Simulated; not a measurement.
**Na2H2Pd (model structure): convergence and level of theory in optics**

Settings are changed, step by step, from a base run on Na2H2Pd (model structure). The structure is a model built here, which may or may not match a known phase.

Method: DFT, PBE, plane-wave PAW, default files, scalar-relativistic, independent-particle optical response without local fields.

## (1) Set-up

The cell holds 5 atoms: 1 Pd, 2 Na and 2 H. Its edges and angles: a = 3.540 Å, b = 5.006 Å, c = 31.490 Å, α = 90.0°, β = 90.0°, γ = 45.0°. All Li replaced by Na in a single layer of Li2H2Pd. Vacuum lies along c. The height across the vacuum is the one that the program set for its solve, not the one typed.

Structure file:

```cif
data_structure
_symmetry_space_group_name_H-M 'P 1'
_symmetry_Int_Tables_number 1
_cell_length_a 3.5397
_cell_length_b 5.0059
_cell_length_c 31.4899
_cell_angle_alpha 90.000
_cell_angle_beta 90.000
_cell_angle_gamma 45.000
_cell_volume 394.55
loop_
_atom_site_label
_atom_site_type_symbol
_atom_site_fract_x
_atom_site_fract_y
_atom_site_fract_z
_atom_site_occupancy
Pd1 Pd 0.00000 0.00000 0.30715 1
Na2 Na 0.00000 0.50000 0.25289 1
Na3 Na 0.00000 0.50000 0.36141 1
H4 H 0.00000 0.00000 0.24610 1
H5 H 0.00000 0.00000 0.36820 1
```

## (2) Relaxation

The structure was built or cut out here, so it is relaxed before any spectrum is computed.

This step: DFT, PBE, plane-wave PAW, default files, scalar-relativistic, relaxation.

input.yaml reads:

```yaml
crystal:
  lattice:
    - [3.53967735, 0.0, 0.0]
    - [3.53967735, 3.53967735, 0.0]
    - [0.0, 0.0, 19.34437535]
  atoms:
    - { symbol: Pd, position: [0.0, 0.0, 0.5] }
    - { symbol: Na, position: [0.0, 0.5, 0.41167298] }
    - { symbol: Na, position: [0.0, 0.5, 0.58832702] }
    - { symbol: H, position: [0.0, 0.0, 0.40061882] }
    - { symbol: H, position: [0.0, 0.0, 0.59938118] }
  periodic: [true, true, false]
kpoints:
  mp_grid: { grid: [11, 11, 1] }
scf:
  occupations: { method: fermi_dirac, width: 0.05 }
hamiltonian:
  xc: pbe
  pseudopotentials: { kind: paw }
output:
  forces: true
  stress: true
relax:
  f_tol: 0.02
  max_steps: 50
  cell: {}
```

The run is started by

```bash
$ dft run input.yaml --threads 4 --pin off --max-ram 8192MiB --backend cpu --events-out ev --progress --plain --runs-dir out
```

Numbers of over 12 decimals in the logs are rounded to 6 here.

Log:

```text
[...]
cell:  # Å, volume = 392.4634 Å³
    - [3.530321, 0, 0.0]
    - [3.530321, 3.530321, 0.0]
    - [0.0, 0.0, 31.489867]
  atoms:
    - { symbol: Pd, position: [0, 0, 0.307152] }
    - { symbol: Na, position: [0.0, 0.500000, 0.256989] }
    - { symbol: Na, position: [0.0, 0.500000, 0.357315] }
    - { symbol: H, position: [0, 0, 0.253145] }
    - { symbol: H, position: [0, 0, 0.361160] }
[key lines of the parts left out:]
SCF converged after 6 iterations
Free energy (F): -9978.508208 eV
Fermi energy:    -1.649336 eV
P = ½ c Tr σ = -0.0037 N/m
```

It took 14 s on 4 threads of Intel Xeon 6975P-C (Granite Rapids), shared host; peak memory 0.81 GiB.

With the open boundary the program solves in a cell lengthened to 31.5 Å along the normal; volumes below are of that cell.

The steps of the relaxation:

| step | energy less that of the first step (eV) | largest force component (eV/Å) | volume (Å³) |
| --- | --- | --- | --- |
| 1 | 0.0000 | 1.1625 | 394.55 |
| 2 | -0.3211 | 0.2103 | 392.73 |
| 3 | -0.2900 | 0.4080 | 394.58 |
| 4 | -0.3404 | 0.0726 | 393.14 |
| 5 | -0.3419 | 0.0341 | 392.71 |
| 6 | -0.3421 | 0.0031 | 392.46 |
| 7* | -0.3419 | 0.0031 | 392.46 |

Relaxation steps marked * repeat the geometry before them on a plane-wave basis chosen anew for their cell, so energy and pressure can jump there. Relaxation step 3 was tried and not accepted.

Forces are held to the 16 operations that the run works with; a distortion that breaks them can't arise in this run.

| cell as run | before | after | change |
| --- | --- | --- | --- |
| a (Å) | 3.540 | 3.530 | -0.3 % |
| b (Å) | 5.006 | 4.993 | -0.3 % |

The atoms that moved most (Å, along periodic axes as changes of fractional coordinates times the final cell, across vacuum about the mean position):

| atom | dx | dy | dz | length |
| --- | --- | --- | --- | --- |
| H5 | 0.000 | 0.000 | -0.222 | 0.222 |
| H4 | 0.000 | 0.000 | 0.222 | 0.222 |
| Na3 | 0.000 | 0.000 | -0.129 | 0.129 |
| Na2 | 0.000 | 0.000 | 0.129 | 0.129 |

The relaxed structure:

```cif
data_structure
_symmetry_space_group_name_H-M 'P 1'
_symmetry_Int_Tables_number 1
_cell_length_a 3.5303
_cell_length_b 4.9926
_cell_length_c 31.4899
_cell_angle_alpha 90.000
_cell_angle_beta 90.000
_cell_angle_gamma 45.000
_cell_volume 392.46
loop_
_atom_site_label
_atom_site_type_symbol
_atom_site_fract_x
_atom_site_fract_y
_atom_site_fract_z
_atom_site_occupancy
Pd1 Pd 0.00000 0.00000 0.30715 1
Na2 Na 0.00000 0.50000 0.25699 1
Na3 Na 0.00000 0.50000 0.35732 1
H4 H 0.00000 0.00000 0.25314 1
H5 H 0.00000 0.00000 0.36116 1
```

The relaxation ends with a largest force component of 0.0031 eV/Å.

## (3) Spectrum

With the density converged, the vertical transitions are summed over the zone.

This step: DFT, PBE, plane-wave PAW, default files, scalar-relativistic, independent-particle optical response without local fields.

input.yaml reads:

```yaml
crystal:
  lattice:
    - [3.5303208313, 0.0, 0.0]
    - [3.5303208313, 3.5303208313, 0.0]
    - [0.0, 0.0, 18.4]
  atoms:
    - { symbol: Pd, position: [0.0, 0.0, 0.5] }
    - { symbol: Na, position: [0.0, 0.5, 0.414150887] }
    - { symbol: Na, position: [0.0, 0.5, 0.585849113] }
    - { symbol: H, position: [0.0, 0.0, 0.4075708304] }
    - { symbol: H, position: [0.0, 0.0, 0.5924291696] }
kpoints:
  mp_grid: { grid: [14, 14, 1] }
scf:
  occupations: { method: fermi_dirac, width: 0.05 }
hamiltonian:
  xc: pbe
  pseudopotentials: { kind: paw }
output:
  optics:
    e_range: [0, 15]
    de: 0.05
    sigma: 0.1
    drude_damping: 0.1
    nscf_kmesh: { grid: [20, 20, 1] }
    bands: { spectra_wanted_up_to: 15 }
```

Log:

```text
[...]
Crystal: 5 atoms, lattice volume = 229.322 Å³
Basis set: ecut = 420 eV, 4457 PW (Γ)
Bands: 24, of which v1, the nominal top of the filled ones, is band 19 counted from 1 (18 counted from 0)
[...]
k-points: 36 of 196
[...]
SCF 1 converged in 9 iterations: F = -9978.514576 eV  dr2 = 1.06e-12
[...]
SCF converged after 9 iterations
Free energy (F): -9978.514576 eV
[...]
Fermi energy:    0.746611 eV
[...]
(head of the table of spectra)
# intraband_term = drude
# n_periodic_directions = 3
# eps1_interband_at_0(xx yy zz xy xz yz) = 6.658779 6.658779 2.160255 0.000000 0.000000 0.000000
# eps1_interband_at_0_completed(xx yy zz) = 6.700506 6.700506 2.198773
# k_sum = mesh_cells
# eps2_relative_error = 0.0033
# drude_weight_relative_error = 0.0041
# eps1_interband_at_0_relative_error = 0.0081
# f_sum_interband_n_eff(xx yy zz) = 12.735623 12.735623 14.012055
# f_sum_interband_n_eff_momentum_only(xx yy zz) = 8.682156 8.682156 9.507285
# fermi_ev = 0.796525
# fermi_mp_grid = 20 20 1
# fermi_mp_shift = 0 0 0
# occupation_method = fermi_dirac
# smearing_width_ev = 5e-2
# drude_damping_ev = 1e-1
# drude_plasma_energy_squared_ev2(xx yy zz xy xz yz) = 3.302349 3.302349 0.000003 0.000000 0.000000 0.000000
# drude_plasma_energy_ev(xx yy zz) = 1.817237 1.817237 0.001596
# f_sum_intraband_n_eff(xx yy zz) = 0.549230 0.549230 0.000000
# f_sum_n_eff(xx yy zz) = 13.284853 13.284853 14.012055 of n_electrons = 38.000000
```

Elapsed: 41 s, on 4 threads; peak memory 2.5 GiB; 2.6 min of CPU time.

This step gave:

```
strongest absorbance peak                           : 5.958 eV
peak absorbance                                     : 7.785 %
bands summed                                        : 82
spectra valid up to                                 : 22.11 eV
program's estimate of the k-sum error in Im epsilon : 0.33 %
electrons in the f-sum                              : 13.28
```

The absorbance of the free sheet, E ∥ x or y has structure finer than the step of the table below, so its rows give means over 0.5 eV, whole bins alone (the curve runs from 0.3 to 15 eV). Peaks (eV: height): 1.60: 7.68, 5.95: 7.77, 7.80: 5.23, 10.50: 5.74.

The absorbance of the free sheet, E ∥ x or y by photon energy; means over each step:

| photon energy (eV) | absorbance of the free sheet, E ∥ x or y (%) |
| --- | --- |
| 1.0 | 5.55 |
| 1.5 | 6.61 |
| 2.0 | 3.54 |
| 2.5 | 2.08 |
| 3.0 | 2.10 |
| 3.5 | 1.85 |
| 4.0 | 1.42 |
| 4.5 | 1.13 |
| 5.0 | 1.21 |
| 5.5 | 1.35 |
| 6.0 | 5.54 |
| 6.5 | 3.72 |
| 7.0 | 3.26 |
| 7.5 | 4.46 |
| 8.0 | 4.09 |
| 8.5 | 3.80 |
| 9.0 | 4.57 |
| 9.5 | 4.82 |
| 10.0 | 4.68 |
| 10.5 | 5.35 |
| 11.0 | 5.01 |
| 11.5 | 3.75 |
| 12.0 | 2.97 |
| 12.5 | 2.96 |
| 13.0 | 2.95 |
| 13.5 | 2.99 |
| 14.0 | 2.81 |
| 14.5 | 2.87 |

## (4) Functional PBEsol

The cell stays as it is, so only the potential changes with the functional.

This step: DFT, PBEsol, plane-wave PAW, default files, scalar-relativistic, independent-particle optical response without local fields.

Edit input.yaml of step 3 so:

```diff
@@ -16,3 +16,3 @@
 hamiltonian:
-  xc: pbe
+  xc: pbesol
   pseudopotentials: { kind: paw }
```

Log:

```text
[...]
Crystal: 5 atoms, lattice volume = 229.322 Å³
Basis set: ecut = 420 eV, 4457 PW (Γ)
Bands: 24, of which v1, the nominal top of the filled ones, is band 19 counted from 1 (18 counted from 0)
[...]
k-points: 36 of 196
[...]
SCF 1 converged in 10 iterations: F = -9890.623224 eV  dr2 = 5.62e-13
[...]
SCF converged after 10 iterations
Free energy (F): -9890.623224 eV
[...]
Fermi energy:    0.666064 eV
[...]
(head of the table of spectra)
# intraband_term = drude
# n_periodic_directions = 3
[...]
# eps1_interband_at_0_completed(xx yy zz) = 6.912006 6.912006 2.214131
# k_sum = mesh_cells
# eps2_relative_error = 0.0032
# drude_weight_relative_error = 0.0051
# eps1_interband_at_0_relative_error = 0.0080
# f_sum_interband_n_eff(xx yy zz) = 12.764392 12.764392 14.063728
# f_sum_interband_n_eff_momentum_only(xx yy zz) = 8.719201 8.719201 9.556275
# fermi_ev = 0.715365
# fermi_mp_grid = 20 20 1
# fermi_mp_shift = 0 0 0
# occupation_method = fermi_dirac
# smearing_width_ev = 5e-2
# drude_damping_ev = 1e-1
[...]
# drude_plasma_energy_ev(xx yy zz) = 1.869553 1.869553 0.001512
# f_sum_intraband_n_eff(xx yy zz) = 0.581309 0.581309 0.000000
# f_sum_n_eff(xx yy zz) = 13.345701 13.345701 14.063728 of n_electrons = 38.000000
```

Elapsed: 41 s, on 4 threads; peak memory 2.5 GiB; 2.6 min of CPU time.

This step gave:

| Quantity | Value |
| --- | --- |
| strongest absorbance peak | 1.561 eV |
| peak absorbance | 7.791 % |
| spectra valid up to | 22.15 eV |
| program's estimate of the k-sum error in Im epsilon | 0.32 % |
| electrons in the f-sum | 13.35 |

The absorbance of the free sheet has structure finer than the step of the table below, so its rows give means over 0.5 eV, whole bins alone (the curve runs from 0.3 to 15 eV). Peaks (eV: height): base run 1.60: 7.68, 5.95: 7.77, 7.80: 5.23, 10.50: 5.74; functional PBEsol 1.55: 7.78, 6.00: 7.77, 7.40: 5.46, 7.80: 5.03, 10.50: 5.86.

The runs together. The absorbance of the free sheet by photon energy; means over each step:

| photon energy (eV) | base run (%) | functional PBEsol (%) |
| --- | --- | --- |
| 1.0 | 5.55 | 5.60 |
| 1.5 | 6.61 | 6.65 |
| 2.0 | 3.54 | 3.24 |
| 2.5 | 2.08 | 1.99 |
| 3.0 | 2.10 | 2.11 |
| 3.5 | 1.85 | 1.69 |
| 4.0 | 1.42 | 1.43 |
| 4.5 | 1.13 | 1.09 |
| 5.0 | 1.21 | 1.19 |
| 5.5 | 1.35 | 1.49 |
| 6.0 | 5.54 | 5.59 |
| 6.5 | 3.72 | 3.96 |
| 7.0 | 3.26 | 3.46 |
| 7.5 | 4.46 | 4.67 |
| 8.0 | 4.09 | 4.04 |
| 8.5 | 3.80 | 3.84 |
| 9.0 | 4.57 | 4.58 |
| 9.5 | 4.82 | 4.91 |
| 10.0 | 4.68 | 4.69 |
| 10.5 | 5.35 | 5.37 |
| 11.0 | 5.01 | 4.98 |
| 11.5 | 3.75 | 3.62 |
| 12.0 | 2.97 | 2.93 |
| 12.5 | 2.96 | 2.90 |
| 13.0 | 2.95 | 2.91 |
| 13.5 | 2.99 | 3.01 |
| 14.0 | 2.81 | 2.85 |
| 14.5 | 2.87 | 2.86 |

The strongest peak, at 5.96 eV before, now lies at 1.56 eV (another peak of like height takes the lead), at about the same cost.

## (5) Line width, 0.2 eV

The broadening is typed; it stands in for lifetimes and for the finite mesh, and it sets peak heights.

This step: DFT, PBE, plane-wave PAW, default files, scalar-relativistic, independent-particle optical response without local fields.

Edit input.yaml of step 4 so:

```diff
@@ -16,3 +16,3 @@
 hamiltonian:
-  xc: pbesol
+  xc: pbe
   pseudopotentials: { kind: paw }
@@ -22,3 +22,3 @@
     de: 0.05
-    sigma: 0.1
+    sigma: 0.2
     drude_damping: 0.1
```

Log:

```text
[...]
Crystal: 5 atoms, lattice volume = 229.322 Å³
Basis set: ecut = 420 eV, 4457 PW (Γ)
Bands: 24, of which v1, the nominal top of the filled ones, is band 19 counted from 1 (18 counted from 0)
[...]
k-points: 36 of 196
[...]
SCF 1 converged in 9 iterations: F = -9978.514576 eV  dr2 = 1.06e-12
[...]
SCF converged after 9 iterations
Free energy (F): -9978.514576 eV
[...]
Fermi energy:    0.746611 eV
[...]
(head of the table of spectra)
# intraband_term = drude
# n_periodic_directions = 3
[...]
# eps1_interband_at_0_completed(xx yy zz) = 6.835841 6.835841 2.199541
# k_sum = mesh_cells
# eps2_relative_error = 0.0012
# drude_weight_relative_error = 0.0041
# eps1_interband_at_0_relative_error = 0.0082
# f_sum_interband_n_eff(xx yy zz) = 12.828025 12.828025 14.106868
# f_sum_interband_n_eff_momentum_only(xx yy zz) = 8.737491 8.737491 9.560197
# fermi_ev = 0.796524
# fermi_mp_grid = 20 20 1
# fermi_mp_shift = 0 0 0
# occupation_method = fermi_dirac
# smearing_width_ev = 5e-2
# drude_damping_ev = 1e-1
[...]
# drude_plasma_energy_ev(xx yy zz) = 1.817231 1.817231 0.001592
# f_sum_intraband_n_eff(xx yy zz) = 0.549227 0.549227 0.000000
# f_sum_n_eff(xx yy zz) = 13.377252 13.377252 14.106869 of n_electrons = 38.000000
```

The job ended after 39 s (4 threads; peak memory 2.5 GiB; 2.5 min of CPU time).

Numbers from this step:

- strongest absorbance peak: 1.573 eV
- peak absorbance: 6.831 %
- bands summed: 83
- spectra valid up to: 22.10 eV
- program's estimate of the k-sum error in Im epsilon: 0.12 %
- electrons in the f-sum: 13.38

The absorbance of the free sheet has structure finer than the step of the table below, so its rows give means over 0.5 eV, whole bins alone (the curve runs from 0.3 to 15 eV). Peaks (eV: height): base run 1.60: 7.68, 5.95: 7.77, 7.80: 5.23, 10.50: 5.74; line width, 0.2 eV 1.55: 6.82, 6.00: 6.13, 7.75: 4.78, 10.55: 5.45.

The runs together. The absorbance of the free sheet by photon energy; means over each step:

| photon energy (eV) | base run (%) | line width, 0.2 eV (%) |
| --- | --- | --- |
| 1.0 | 5.55 | 5.50 |
| 1.5 | 6.61 | 6.40 |
| 2.0 | 3.54 | 3.78 |
| 2.5 | 2.08 | 2.13 |
| 3.0 | 2.10 | 2.08 |
| 3.5 | 1.85 | 1.86 |
| 4.0 | 1.42 | 1.44 |
| 4.5 | 1.13 | 1.15 |
| 5.0 | 1.21 | 1.21 |
| 5.5 | 1.35 | 1.60 |
| 6.0 | 5.54 | 5.23 |
| 6.5 | 3.72 | 3.79 |
| 7.0 | 3.26 | 3.34 |
| 7.5 | 4.46 | 4.44 |
| 8.0 | 4.09 | 4.09 |
| 8.5 | 3.80 | 3.81 |
| 9.0 | 4.57 | 4.54 |
| 9.5 | 4.82 | 4.81 |
| 10.0 | 4.68 | 4.71 |
| 10.5 | 5.35 | 5.29 |
| 11.0 | 5.01 | 5.00 |
| 11.5 | 3.75 | 3.78 |
| 12.0 | 2.97 | 2.99 |
| 12.5 | 2.96 | 2.95 |
| 13.0 | 2.95 | 2.95 |
| 13.5 | 2.99 | 2.99 |
| 14.0 | 2.81 | 2.82 |
| 14.5 | 2.87 | 2.90 |

The strongest peak, at 5.96 eV before, now lies at 1.57 eV (another peak of like height takes the lead), at about the same cost.

## (6) One more variant

In this try the input is made faulty on purpose, to show what that does.

Edit input.yaml of step 5 so:

```diff
@@ -6,3 +6,3 @@
   atoms:
-    - { symbol: Pd, position: [0.0, 0.0, 0.5] }
+    - { symbol: PDx, position: [0.0, 0.0, 0.5] }
     - { symbol: Na, position: [0.0, 0.5, 0.414150887] }
@@ -15,2 +15,3 @@
   occupations: { method: fermi_dirac, width: 0.05 }
+  max_iter: 50
 hamiltonian:
@@ -22,3 +23,3 @@
     de: 0.05
-    sigma: 0.2
+    sigma: 0.1
     drude_damping: 0.1
```

Log:

```text
Error: YAML parse error: error: line 7 column 17: `PDx` is not an element symbol (H … Og, case-exact)
 --> <input>:7:17
  |
5 |     - [0.0, 0.0, 18.4]
6 |   atoms:
7 |     - { symbol: PDx, position: [0.0, 0.0, 0.5] }
  |                 ^ `PDx` is not an element symbol (H … Og, case-exact)
8 |     - { symbol: Na, position: [0.0, 0.5, 0.414150887] }
9 |     - { symbol: Na, position: [0.0, 0.5, 0.585849113] }
  |
```

Run time: 0.02 s. Hardware: 4 threads; peak memory 0.026 GiB.

The run ended with an error.

The program's message: “Error: YAML parse error: error: line 7 column 17: `PDx` is not an element symbol (H … Og, case-exact)”

The change that led to it: crystal.atoms[0].symbol = "PDx".

The cure is to go back to the base run's input.

(Continued in part 2 of 2.)

[Logs are printed without paths, hosts, clocks, repeated set-up lines and the standing remarks that a program may print on its own settings, such as how far it seeks lower states.]

[Hosts, paths, dates, database ids (printed as entryN), source tags and the programs' standing remarks are cut or masked in the printed files.]
